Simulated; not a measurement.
## H_i (bond centre, by O) in TiAl2O5 (Cmcm), charge +1

How does the lattice of TiAl2O5 (Cmcm) respond to H_i (bond centre, by O) at charge +1, and which states lie at the filling edge? The model is a cell of 96 host atoms with 1 H put in.

Main program and level: unnamed code; plane-wave PAW DFT, LDA; relaxation and single points of a defect supercell at fixed charge in a uniform background.

### 1. The structure

The cell holds 97 atoms: 12 Ti, 24 Al, 60 O and 1 H. Cell: a = 10.722 Å, b = 9.935 Å, c = 9.542 Å, α = 90.0°, β = 90.0°, γ = 111.1°. It derives from TiAl2O5 (space group Cmcm). Nearest the centre at fractional (0.471, 0.664, 0.439): H97 at 0.00 Å, O58 at 0.92 Å, Al54 at 0.92 Å, O57 at 2.04 Å, O61 at 2.12 Å, O47 at 2.20 Å, O64 at 2.22 Å, Al53 at 2.31 Å. The cell carries charge +1.

The host's dielectric constants go in as inputs: (4.04, 4.01, 4.42) for the electrons alone, (10.47, 9.50, 23.16) with the ions, from a response run on this crystal (DFPT, PBEsol) at that run's own cell.

The cell's shortest repeat is 9.5 Å.

### 2. Relaxation, LDA

Each atom starts 0.05 Å or so off its site in a random direction. Forces are taken at the zone centre alone. The cell holds 1 electron fewer than the neutral one, with a uniform background that keeps it neutral on the whole.

Contents of qp1.relax_smeared/input.yaml:

```yaml
crystal:
  lattice:
    - [-3.57390704, 0.0, 0.0]
    - [1.78695352, -4.63500727, 0.0]
    - [0.0, 0.0, 9.54202635]
  atoms:
    - { symbol: Ti, position: [0.31364065, 0.6272813, 0.25] }
    - { symbol: Ti, position: [0.68635935, 0.3727187, 0.75] }
    - { symbol: Al, position: [0.35954978, 0.71909957, 0.94355071] }
    - { symbol: Al, position: [0.64045022, 0.28090043, 0.05644929] }
    - { symbol: Al, position: [0.35954978, 0.71909957, 0.55644929] }
    - { symbol: Al, position: [0.64045022, 0.28090043, 0.44355071] }
    - { symbol: O, position: [0.18736305, 0.3747261, 0.06644794] }
    - { symbol: O, position: [0.81263695, 0.6252739, 0.93355206] }
    - { symbol: O, position: [0.81263695, 0.6252739, 0.56644794] }
    - { symbol: O, position: [0.18736305, 0.3747261, 0.43355206] }
    - { symbol: O, position: [0.45502082, 0.91004164, 0.11767617] }
    - { symbol: O, position: [0.54497918, 0.08995836, 0.88232383] }
    - { symbol: O, position: [0.73428831, 0.46857663, 0.25] }
    - { symbol: O, position: [0.26571169, 0.53142337, 0.75] }
    - { symbol: O, position: [0.45502082, 0.91004164, 0.38232383] }
    - { symbol: O, position: [0.54497918, 0.08995836, 0.61767617] }
  supercell: [3, 2, 1]
  defects:
    - { interstitial: { symbol: H, position: [0.471343, 0.664029, 0.438969] } }
total_charge: 1
basis:
  ecutwfc: 420
  xc_grid: 2
hamiltonian:
  xc: lda
kpoints:
  mp_grid: { grid: [1, 1, 1] }
scf:
  occupations: { method: fermi_dirac, width: 0.01 }
  max_iter: 80
output:
  forces: true
  charged_corrections: { epsilon: [4.04, 4.01, 4.42], static_epsilon: [10.47, 9.5, 23.16] }
relax:
  f_tol: 0.01
  max_steps: 80
  random_displacement: { amplitude: 0.05, seed: 7 }
checkpoint:
  write: "../qp1.relax_smeared.run"
  compress: false
  write_wavefunctions: true
  write_every: 100000
```

Started as:

```sh
> dft run input.yaml --threads 4 --pin off --max-ram 7536MiB --backend cpu --events-out ev --progress --plain --runs-dir out
```

Numbers of over 12 decimals in the logs are rounded to 6 here.

Log:

```text
[... repeated set-up lines and file paths are left out, and long positions are rounded to six places ...]
Engine: dft, x86_64-unknown-linux-gnu
Pseudopotentials: kind: paw
Pseudopotential: Ti, paw, valence charge 12, recommended cutoff 420 eV (normal), Ti.paw
Pseudopotential: Al, paw, valence charge 3, recommended cutoff 420 eV (normal), Al.paw
Pseudopotential: O, paw, valence charge 6, recommended cutoff 420 eV (normal), O.paw
Pseudopotential: H, paw, valence charge 1, recommended cutoff 420 eV (normal), H.paw
Functional definition: SPW92
  exchange = slater_x
  correlation = pw_c
Crystal: 97 atoms, lattice volume = 948.387 Å³
Basis set: ecut = 420 eV, 18519 PW (Γ), exchange–correlation on 144×144×128 points (8 copies of the dense FFT grid, shifted against one another)
Bands: 385, of which v1, the nominal top of the filled ones, is band 288 counted from 1 (287 counted from 0)
Symmetry: 1 space group operations
k-points: 1
Non-local potential: Ti, projectors of the file, l = 0: 3, l = 1: 2, l = 2: 3, l = 3: 1
Non-local potential: Al, projectors of the file, l = 0: 2, l = 1: 2, l = 2: 1
Non-local potential: O, projectors of the file, l = 0: 2, l = 1: 2, l = 2: 1
Non-local potential: H, projectors of the file, l = 0: 2, l = 1: 1
PAW form: soft (Blöchl's): semilocal exchange-correlation on the pseudo side does not see the compensation charge
PAW frozen core: Ti, regenerated for the run's functional, and the local potential with it (the file was generated under x = pbe(κ = 0.804, μ = 0.219515), c = pbe(β = 0.066725))
PAW frozen core: Al, regenerated for the run's functional, and the local potential with it (the file was generated under x = pbe(κ = 0.804, μ = 0.219515), c = pbe(β = 0.066725))
PAW frozen core: O, regenerated for the run's functional, and the local potential with it (the file was generated under x = pbe(κ = 0.804, μ = 0.219515), c = pbe(β = 0.066725))
PAW one-centre angular grid: Ti, 590 points (default); XC on 64 Gauss nodes
PAW one-centre angular grid: Al, 110 points (default); XC on 64 Gauss nodes
PAW one-centre angular grid: O, 110 points (default); XC on 64 Gauss nodes
PAW one-centre angular grid: H, 110 points (default); XC on 64 Gauss nodes
Initial density: superposition of atomic densities (neutral atoms scaled as one to the charged cell's electrons: chi_scale 0, normalization atom), corrected by the library's trained network
Initial wavefunctions: pseudopotential atomic-orbital guess
Functional: x = slater, c = lda
SCF iter   1: F=—  HF=-75189.519409 eV  |F-HF|=—  |Δ(HF+E_count)|=         —  Δρ=2.05e-2  dr2=4.66e0  ethr=1.77e-3  ⟨swp⟩=6.0  Hψ=1633  notcnv=0  defer=24
preconditioner: auto → Resta (q_TF=auto, 2.511 Å⁻¹)  ε∞=5.2  [insulator: Δε(μ)=2.406 eV  Ē_g=12.827 eV  σ=0.010 eV  W_gap=1.00  n_scr=248 (ndim 8)  ℏωp=26.4 eV  f_vac=0.051  D(μ)=0.00/eV (n_scr^D=0)  ε∞_Penn≈5.2]
SCF iter   2: F=—  HF=-75188.580806 eV  |F-HF|=—  |Δ(HF+E_count)|=   9.39e-1  Δρ=1.02e-2  dr2=1.06e0  ethr=8.08e-4  ⟨swp⟩=3.0  Hψ=689  notcnv=0  defer=92
SCF iter   3: F=—  HF=-75188.379744 eV  |F-HF|=—  |Δ(HF+E_count)|=   2.01e-1  Δρ=4.19e-3  dr2=2.33e-1  ethr=1.84e-4  ⟨swp⟩=3.0  Hψ=541  notcnv=0  defer=92
SCF iter   4: F=—  HF=-75188.310886 eV  |F-HF|=—  |Δ(HF+E_count)|=   6.89e-2  Δρ=1.85e-3  dr2=6.02e-2  ethr=4.05e-5  ⟨swp⟩=3.0  Hψ=875  notcnv=0  defer=91
SCF iter   5: F=—  HF=-75188.293113 eV  |F-HF|=—  |Δ(HF+E_count)|=   1.78e-2  Δρ=7.37e-4  dr2=8.54e-3  ethr=1.04e-5  ⟨swp⟩=5.0  Hψ=548  notcnv=0  defer=91
SCF iter   6: F=—  HF=-75188.290962 eV  |F-HF|=—  |Δ(HF+E_count)|=   2.15e-3  Δρ=4.39e-4  dr2=2.17e-3  ethr=1.48e-6  ⟨swp⟩=3.0  Hψ=738  notcnv=0  defer=91
SCF iter   7: F=—  HF=-75188.292141 eV  |F-HF|=—  |Δ(HF+E_count)|=   1.18e-3  Δρ=1.31e-4  dr2=1.74e-4  ethr=3.77e-7  ⟨swp⟩=3.0  Hψ=589  notcnv=0  defer=91
SCF iter   8: F=—  HF=-75188.292113 eV  |F-HF|=—  |Δ(HF+E_count)|=   2.88e-5  Δρ=7.31e-5  dr2=5.57e-5  ethr=3.03e-8  ⟨swp⟩=3.0  Hψ=571  notcnv=0  defer=91
SCF iter   9: F=—  HF=-75188.292105 eV  |F-HF|=—  |Δ(HF+E_count)|=   7.25e-6  Δρ=2.97e-5  dr2=1.02e-5  ethr=9.67e-9  ⟨swp⟩=2.0  Hψ=567  notcnv=0  defer=91
SCF iter  10: F=—  HF=-75188.292105 eV  |F-HF|=—  |Δ(HF+E_count)|=   7.23e-7  Δρ=1.55e-5  dr2=2.51e-6  ethr=4.34e-10  ⟨swp⟩=4.0  Hψ=1193  notcnv=0
SCF iter  11: F=-75188.292104 eV  HF=-75188.292104 eV  |F-HF|=1.14e-7  |Δ(HF+E_count)|=   2.66e-7  Δρ=5.50e-6  dr2=3.24e-7  ethr=4.34e-10  ⟨swp⟩=4.0  Hψ=967  notcnv=0
SCF 1 converged in 11 iterations: F = -75188.292104 eV  dr2 = 3.24e-7
  greatest PAW one-centre occupation: 0.999 electrons in one spin orbital (limit 2), on the Ti atom at site 65 (counted from 0), in its partial waves of l = 0
relax step   1: F+E_penalty+E_count = -75188.29210425 eV  Δ(F+E_penalty+E_count) = +0.000e0 eV  max|allowed force component| = 3.998e1 eV/Å  Δτ_max = 0.0000 Å  (11 SCF iters, dr2 threshold 2.50e-6 eV, accepted)
[... the SCF cycles and remarks between the steps are left out from here to the last step ...]
relax step   2: F+E_penalty+E_count = -75195.45520779 eV  Δ(F+E_penalty+E_count) = -7.163e0 eV  max|allowed force component| = 1.966e1 eV/Å  Δτ_max = 0.1071 Å  (7 SCF iters, dr2 threshold 1.00e-4 eV, accepted)
relax step   3: F+E_penalty+E_count = -75199.46840581 eV  Δ(F+E_penalty+E_count) = -4.013e0 eV  max|allowed force component| = 7.594e0 eV/Å  Δτ_max = 0.1910 Å  (7 SCF iters, dr2 threshold 1.00e-4 eV, accepted)
relax step   4: F+E_penalty+E_count = -75199.91337116 eV  Δ(F+E_penalty+E_count) = -4.450e-1 eV  max|allowed force component| = 5.913e0 eV/Å  Δτ_max = 0.0396 Å  (6 SCF iters, dr2 threshold 1.00e-4 eV, accepted)
relax step   5: F+E_penalty+E_count = -75201.11748743 eV  Δ(F+E_penalty+E_count) = -1.204e0 eV  max|allowed force component| = 2.020e0 eV/Å  Δτ_max = 0.2000 Å  (6 SCF iters, dr2 threshold 1.00e-4 eV, accepted)
relax step   6: F+E_penalty+E_count = -75201.61815733 eV  Δ(F+E_penalty+E_count) = -5.007e-1 eV  max|allowed force component| = 2.211e0 eV/Å  Δτ_max = 0.1952 Å  (6 SCF iters, dr2 threshold 1.00e-4 eV, accepted)
relax step   7: F+E_penalty+E_count = -75201.93820245 eV  Δ(F+E_penalty+E_count) = -3.200e-1 eV  max|allowed force component| = 2.250e0 eV/Å  Δτ_max = 0.1907 Å  (5 SCF iters, dr2 threshold 1.00e-4 eV, accepted)
relax step   8: F+E_penalty+E_count = -75202.30136319 eV  Δ(F+E_penalty+E_count) = -3.632e-1 eV  max|allowed force component| = 1.912e0 eV/Å  Δτ_max = 0.1950 Å  (5 SCF iters, dr2 threshold 1.00e-4 eV, accepted)
relax step   9: F+E_penalty+E_count = -75202.71425404 eV  Δ(F+E_penalty+E_count) = -4.129e-1 eV  max|allowed force component| = 1.508e0 eV/Å  Δτ_max = 0.2000 Å  (6 SCF iters, dr2 threshold 1.00e-4 eV, accepted)
relax step  10: F+E_penalty+E_count = -75203.09717454 eV  Δ(F+E_penalty+E_count) = -3.829e-1 eV  max|allowed force component| = 1.181e0 eV/Å  Δτ_max = 0.1961 Å  (6 SCF iters, dr2 threshold 1.00e-4 eV, accepted)
relax step  11: F+E_penalty+E_count = -75203.32897620 eV  Δ(F+E_penalty+E_count) = -2.318e-1 eV  max|allowed force component| = 6.217e-1 eV/Å  Δτ_max = 0.2000 Å  (6 SCF iters, dr2 threshold 1.00e-4 eV, accepted)
relax step  12: F+E_penalty+E_count = -75203.44147545 eV  Δ(F+E_penalty+E_count) = -1.125e-1 eV  max|allowed force component| = 5.916e-1 eV/Å  Δτ_max = 0.2000 Å  (6 SCF iters, dr2 threshold 1.00e-4 eV, accepted)
relax step  13: F+E_penalty+E_count = -75203.43160020 eV  Δ(F+E_penalty+E_count) = +9.875e-3 eV  max|allowed force component| = 1.030e0 eV/Å  Δτ_max = 0.1236 Å  (5 SCF iters, dr2 threshold 9.70e-5 eV, rejected (line search))
relax step  14: F+E_penalty+E_count = -75203.46009714 eV  Δ(F+E_penalty+E_count) = -1.862e-2 eV  max|allowed force component| = 6.554e-2 eV/Å  Δτ_max = 0.0608 Å  (9 SCF iters, accepted)
relax step  15: F+E_penalty+E_count = -75203.46203611 eV  Δ(F+E_penalty+E_count) = -1.939e-3 eV  max|allowed force component| = 1.879e-1 eV/Å  Δτ_max = 0.0870 Å  (8 SCF iters, dr2 threshold 2.68e-7 eV, accepted)
relax step  16: F+E_penalty+E_count = -75203.46403475 eV  Δ(F+E_penalty+E_count) = -1.999e-3 eV  max|allowed force component| = 1.039e-1 eV/Å  Δτ_max = 0.0308 Å  (6 SCF iters, dr2 threshold 2.21e-6 eV, accepted)
relax step  17: F+E_penalty+E_count = -75203.46468907 eV  Δ(F+E_penalty+E_count) = -6.543e-4 eV  max|allowed force component| = 2.838e-2 eV/Å  Δτ_max = 0.0097 Å  (5 SCF iters, dr2 threshold 3.30e-6 eV, accepted)
SCF iter   1: F=—  HF=-75203.463105 eV  |F-HF|=—  |Δ(HF+E_count)|=         —  Δρ=1.39e-4  dr2=9.37e-5  ethr=1.40e-7  ⟨swp⟩=4.0  Hψ=905  notcnv=0  defer=92
SCF iter   2: F=—  HF=-75203.464757 eV  |F-HF|=—  |Δ(HF+E_count)|=   1.65e-3  Δρ=7.03e-5  dr2=2.40e-5  ethr=1.63e-8  ⟨swp⟩=2.0  Hψ=622  notcnv=0  defer=92
SCF iter   3: F=—  HF=-75203.464752 eV  |F-HF|=—  |Δ(HF+E_count)|=   5.28e-6  Δρ=3.19e-5  dr2=9.11e-6  ethr=4.17e-9  ⟨swp⟩=3.0  Hψ=560  notcnv=0  defer=92
SCF iter   4: F=—  HF=-75203.464750 eV  |F-HF|=—  |Δ(HF+E_count)|=   1.79e-6  Δρ=7.64e-6  dr2=5.22e-7  ethr=1.58e-9  ⟨swp⟩=2.0  Hψ=552  notcnv=0  defer=92
SCF iter   5: F=—  HF=-75203.464750 eV  |F-HF|=—  |Δ(HF+E_count)|=   7.75e-8  Δρ=3.55e-6  dr2=1.04e-7  ethr=1.74e-11  ⟨swp⟩=4.0  Hψ=1145  notcnv=0
SCF iter   6: F=-75203.464750 eV  HF=-75203.464750 eV  |F-HF|=8.15e-9  |Δ(HF+E_count)|=   1.51e-8  Δρ=1.31e-6  dr2=1.61e-8  ethr=1.74e-11  ⟨swp⟩=3.0  Hψ=965  notcnv=0
SCF 18 converged in 6 iterations: F = -75203.464750 eV  dr2 = 1.61e-8
relax step  18: F+E_penalty+E_count = -75203.46474991 eV  Δ(F+E_penalty+E_count) = -6.085e-5 eV  max|allowed force component| = 4.717e-3 eV/Å  Δτ_max = 0.0028 Å  (6 SCF iters, accepted)
NSCF: frozen V_eff on 1 k-points
the band table was solved once a step of the walk had ended and its energy, with any forces and stress, was formed, with the checks that follow a solve (1627 applications of the Hamiltonian). They found nothing against the state; [...]
SCF converged after 6 iterations
Free energy (F): -75203.464750 eV
Harris-Foulkes:  -75203.464750 eV  (|F-HF|=8.15e-9)
Internal energy: -75203.464750 eV  (E = F + TS)
E sigma→0 (E₀):  -75203.464750 eV
Fermi energy:    8.492272 eV
--- Per-component energies (eV) ---
  E_band       = -2710.027355
  E_kinetic    = 14556.459195
  E_local      = -36502.267046  (includes V_loc(G=0)·N_el)
  E_nonlocal   = 3313.273342
  E_hartree    = 14074.133085
  E_xc         = -6539.539767
  E_vxc        = -7869.092908  (∫ρ·V_xc dr)
  E_paw        = -31459.750579  (= ΣΔE_a)
  E_vpaw       = -4356.818694  (= ΣTr[D̂ρ^β])
  E_aug_tail   = 0.152405  (compensation charges beyond the density's cutoff)
  E_ewald      = -32656.989276
  E_core_change = 11.063890  (= ΣΔE_core)
  E_smearing   = -0.000000  (= −TS)
  E_closure    = -0.000000  (closes the sum)
  E_deformation_potential = 17.558980  (in the stress; not in F)
  Σ components = -75203.464750   (vs F -75203.464750, Δ=0.00e0)
--- Forces (eV/Å), atoms counted from 1 ---
  atom   1  Ti     0.00201675     0.00081704     0.00017321
  atom   2  Ti     0.00200013    -0.00053738     0.00029599
  [... 44 atoms left out ...]
  atom  47  O     -0.00254190    -0.00030719    -0.00056770
  [... 1 atom left out ...]
  atom  49  Ti     0.00139311     0.00019686    -0.00049637
  [... 3 atoms left out ...]
  atom  53  Al     0.00027328     0.00115783    -0.00078093
  atom  54  Al     0.00197706    -0.00208592    -0.00005139
  [... 2 atoms left out ...]
  atom  57  O     -0.00101721     0.00067948     0.00072134
  atom  58  O     -0.00093173    -0.00362477     0.00003922
  [... 2 atoms left out ...]
  atom  61  O     -0.00471612    -0.00028110    -0.00145203
  [... 2 atoms left out ...]
  atom  64  O     -0.00039067     0.00088154     0.00108473
  [... 25 atoms left out ...]
  atom  90  O     -0.00135032     0.00030800     0.00150519
  [... 6 atoms left out ...]
  atom  97  H     -0.00028651     0.00274258    -0.00033669
  max |Σ_I F_I| component: 5.06e-5 eV/Å
--- Charged-cell corrections in eV (Makov–Payne, q = +1.000 e, ε = [10.470, 9.500, 23.160]) ---
  F (periodic)     = -75203.464750  (uncorrected; the corrections below are reported, never added to it)
  E_corr1          = +0.146512  (monopole, q²α_M/2ε̄L, of the cell on which ε is isotropic)
  F Makov-Payne    = -75203.318238  (F + E_corr1; no measured alignment; for a localised charge, not one spread in a band: unchecked)
  no potential alignment in this run, which stands beside a crystal: run the host's input off dft write-host-input, and read the two finished runs by dft place-levels (neither reads a slab, a wire or a sheet, whose cell leaves a vacuum)
--- Band table (eV) ---
  k-point 0: bands = ["-48.6723", "-48.6205", "-48.6156", "-48.6021", [... 377 left out ...] "17.9726", "18.0701", "18.1304", "18.2292"]
--- Relaxed structure (18 steps of the walk, 17 accepted, 0 SCFs on fresh bases) ---
  F+E_penalty+E_count = -75203.46474991 eV   max|allowed force component| = 4.717e-3 eV/Å
  atoms:
    - { symbol: Ti, position: [0.103488, 0.312160, 0.249916] }
    - { symbol: Ti, position: [0.229951, 0.187486, 0.750531] }
    [... 44 atoms left out ...]
    - { symbol: O, position: [0.488226, 0.455090, 0.383026] }
    [... 1 atom left out ...]
    - { symbol: Ti, position: [0.439915, 0.818303, 0.246404] }
    [... 3 atoms left out ...]
    - { symbol: Al, position: [0.457938, 0.872794, 0.574313] }
    - { symbol: Al, position: [0.555828, 0.640960, 0.445161] }
    [... 2 atoms left out ...]
    - { symbol: O, position: [0.595978, 0.808059, 0.560788] }
    - { symbol: O, position: [0.382765, 0.646945, 0.412288] }
    [... 2 atoms left out ...]
    - { symbol: O, position: [0.580651, 0.737988, 0.252682] }
    [... 2 atoms left out ...]
    - { symbol: O, position: [0.516810, 0.545579, 0.618482] }
    [... 25 atoms left out ...]
    - { symbol: O, position: [0.733281, 0.690588, 0.436271] }
    [... 6 atoms left out ...]
    - { symbol: H, position: [0.349902, 0.548558, 0.370237] }
```

Elapsed: 70 s, on 4 threads of Intel Xeon 6975P-C (Granite Rapids), shared host; peak memory 1.5 GiB; 4.1 min of CPU time.

The steps of the relaxation:

```csv
step,energy less that of the first step (eV),largest force component (eV/Å)
1,0.0000,39.9784
2,-7.1631,19.6642
3,-11.1763,7.5939
4,-11.6213,5.9130
5,-12.8254,2.0205
6,-13.3261,2.2111
7,-13.6461,2.2504
8,-14.0093,1.9115
9,-14.4222,1.5080
10,-14.8051,1.1807
11,-15.0369,0.6217
12,-15.1494,0.5916
13,-15.1395,1.0295
14,-15.1680,0.0655
15,-15.1699,0.1879
16,-15.1719,0.1039
17,-15.1726,0.0284
18,-15.1726,0.0047
```

Relaxation step 13 was tried and not accepted.

The atoms that moved most (Å, from the sites as typed, ahead of the random displacement, the mean shift of all atoms taken out):

```csv
atom,dx,dy,dz,length
H97,0.885,1.072,-0.656,1.537
O58,-0.009,0.377,-0.203,0.428
Al53,-0.008,-0.121,0.171,0.209
O63,-0.008,0.090,0.074,0.117
O25,-0.085,0.049,-0.054,0.112
Al54,-0.099,-0.003,0.016,0.100
O57,0.068,0.044,-0.054,0.097
Ti34,-0.011,-0.088,0.040,0.097
```

The largest force component ends at 0.0047 eV/Å, within the tolerance of 0.01 eV/Å. The energy fell by 15.17 eV, counted from the randomly displaced start.

Neighbours of H97 at the end:

```csv
atom,distance (Å)
O58,0.996
O15,2.013
O47,2.017
Al22,2.182
Al54,2.184
O29,2.749
O61,2.752
Ti49,2.766
```

(Part 1 of 2 ends here.)

[Logs are printed without paths, hosts, clocks, repeated set-up lines and the standing remarks that a program may print on its own settings, such as how far it seeks lower states.]

[Hosts, paths, dates, database ids (printed as entryN), source tags and the programs' standing remarks are cut or masked in the printed files.]

[A defect's name tells the site on which it was built; relaxed atoms can leave that site.]

[For some hosts the program warned that the k-mesh of the response run may be too coarse for force constants and the static dielectric constant; such warnings are not shown here.]
